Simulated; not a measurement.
# NiO2: which magnetic order is lowest

Aim: find out whether NiO2 carries moments, and which collinear order costs least.

Program: an electronic-structure code. Level of theory: PBEsol with U = 6 eV on Ni d; plane-wave spin-polarised DFT, collinear, PAW, self-consistent single point; PAW set soft_1. Results are calculated unless marked as measured.

Report form: the programs' logs are mostly left out.

## 1. The structure

Symmetry: C2/m, No. 12, monoclinic system. Conventional cell: a = 4.875 Å, b = 2.814 Å, c = 4.802 Å, α = 90.00°, β = 109.55°, γ = 90.00°. Nearest to Ni lie 6 O at 1.92 to 1.95 Å. Nearest to O lie 3 Ni at 1.92 to 1.95 Å. Farther neighbours and most contacts between anions are not listed.

## 2. Order 1, typed as ferro +

A self-consistent run from these starting moments shows which magnetic state they lead to.

All moments start parallel, the simplest order.

File input.yaml:

```yaml
crystal:
  lattice:
    - [2.4377, -1.40705, 0.0]
    - [2.4377, 1.40705, 0.0]
    - [-1.6073222799, 0.0, 4.5253057372]
  atoms:
    - { symbol: Ni, position: [0.0, 0.0, 0.0], spin: 2.0 }
    - { symbol: O, position: [0.738, 0.738, 0.231] }
    - { symbol: O, position: [0.262, 0.262, 0.769] }
magnetization:
  spin_polarized: true
kpoints:
  mp_grid: { grid: [12, 12, 6] }
hamiltonian:
  xc: pbesol
  hubbard:
    sites: [{ species: Ni, l: d, u_eff: 6.0 }]
    projectors: ortho-atomic
  pseudopotentials: { kind: paw, paw: { folder: soft_1 }, xc_functional: pbe }
scf:
  occupations: { method: fermi_dirac, width: 0.05 }
checkpoint:
  write: ground.run
  compress: false
  write_wavefunctions: false
  write_every: 100000
```

Launch:

```sh
$ dft run input.yaml --threads 4 --pin off --max-ram 8192MiB --backend cpu --events-out ev --progress --plain --runs-dir out
```

It took 13 s on 4 threads of AMD EPYC 9R45, shared host; peak memory 0.87 GiB.

The site moment vanishes on all atoms.

The run ends non-magnetic by the rule used here (no moment over 0.15 μB; the largest is 0.000).

## 3. Run 2 (antiferro q=(0,1/2,1/2) +−)

Wavevectors q are in fractions of the reciprocal vectors of the first cell as typed.

Opposed moments come next.

This order needs a doubled cell of 6 atoms.

input.yaml, the sections that differ from step 2:

```yaml
crystal:
  lattice:
    - [2.4377, -1.40705, 0.0]
    - [4.8754, 2.8141, 0.0]
    - [0.8303777201, 1.40705, 4.5253057372]
  atoms:
    - { symbol: Ni, position: [0.0, 0.0, 0.0], spin: 2.0 }
    - { symbol: Ni, position: [0.0, 0.5, 0.0], spin: -2.0 }
    - { symbol: O, position: [0.738, 0.2535, 0.231] }
    - { symbol: O, position: [0.738, 0.7535, 0.231] }
    - { symbol: O, position: [0.262, 0.7465, 0.769] }
    - { symbol: O, position: [0.262, 0.2465, 0.769] }
kpoints:
  mp_grid: { grid: [11, 6, 6] }
output:
  write_density: true
  write_potential: true
  elf: true
  volumetric_format: npy
# magnetization, hamiltonian, scf, checkpoint: as in step 2
```

Wall time 24 s (4 threads); peak memory 1.3 GiB; 92 s of CPU time.

The site moment vanishes on all atoms.

The run ends non-magnetic by the rule used here (no moment over 0.15 μB; the largest is 0.000).

## 4. Order 3, typed as antiferro q=(1/2,1/2,1/2) +−

This order needs a doubled cell of 6 atoms.

This run holds the same structure in another cell (a 2.815 → 5.629 Å, b 5.629 → 4.875 Å, α 72.8 → 80.1°, β 89.8 → 72.8°, γ 60.0 → 30.0°).

input.yaml, the sections that differ from step 3:

```yaml
crystal:
  lattice:
    - [4.8754, -2.8141, 0.0]
    - [4.8754, 0.0, 0.0]
    - [0.8303777201, -1.40705, 4.5253057372]
  atoms:
    - { symbol: Ni, position: [0.0, 0.0, 0.0], spin: 2.0 }
    - { symbol: Ni, position: [0.5, 0.0, 0.0], spin: -2.0 }
    - { symbol: O, position: [0.8845, 0.738, 0.231] }
    - { symbol: O, position: [0.3845, 0.738, 0.231] }
    - { symbol: O, position: [0.6155, 0.262, 0.769] }
    - { symbol: O, position: [0.1155, 0.262, 0.769] }
kpoints:
  mp_grid: { grid: [11, 11, 11] }
# magnetization, hamiltonian, scf, checkpoint: as in step 3
# output: removed
```

Wall time 56 s (4 threads); peak memory 2.7 GiB.

The site moment vanishes on all atoms.

The run ends non-magnetic by the rule used here (no moment over 0.15 μB; the largest is 0.000).

## 5. Start 4: antiferro q=(1/2,1/2,0) +−

The cell is doubled to 6 atoms to hold this order.

This run holds the same structure in another cell (α 80.1 → 109.6°, β 72.8 → 106.9°).

input.yaml, the sections that differ from step 4:

```yaml
crystal:
  lattice:
    - [4.8754, -2.8141, 0.0]
    - [4.8754, 0.0, 0.0]
    - [-1.6073222799, 0.0, 4.5253057372]
  atoms:
    - { symbol: Ni, position: [0.0, 0.0, 0.0], spin: 2.0 }
    - { symbol: Ni, position: [0.5, 0.0, 0.0], spin: -2.0 }
    - { symbol: O, position: [0.0, 0.738, 0.231] }
    - { symbol: O, position: [0.5, 0.738, 0.231] }
    - { symbol: O, position: [0.0, 0.262, 0.769] }
    - { symbol: O, position: [0.5, 0.262, 0.769] }
kpoints:
  mp_grid: { grid: [6, 12, 6] }
# magnetization, hamiltonian, scf, checkpoint: as in step 4
```

Run time: 20 s. Hardware: 4 threads; peak memory 1.1 GiB.

The run ends non-magnetic by the rule used here (no moment over 0.15 μB; the largest is 0.000).

## 6. What came out

| Property | Result |
| --- | --- |
| lowest state found | non-magnetic |
| starts that kept a moment | 0 of 4 |

**Reading.** None of the 4 starts keeps a moment, so these runs find no magnetism at this level; orders in larger cells may still exist. The runs' energies spread over 0.0038 meV an atom.

Caveats: The k meshes of the cells are not all equivalent, which blurs small differences. Only 1 distinct collinear end states were compared; further patterns, canted and longer-period orders are not in the ranking. The cell is a database entry; whether it is the phase that this substance takes at low temperature was not checked, so the results belong to this structure alone.

[Logs and program files are shortened in this print: banners, set-up blocks, solver, clock and traceback lines can be left out without a mark of their own.]

[Logs are printed without paths, hosts, clocks, repeated set-up lines and the standing remarks that a program may print on its own settings, such as how far it seeks lower states.]

[Hosts, paths, dates, database ids (printed as entryN), source tags and the programs' standing remarks are cut or masked in the printed files.]

[Where a cell is said to come from a database of computed structures, the database is the Materials Project.]
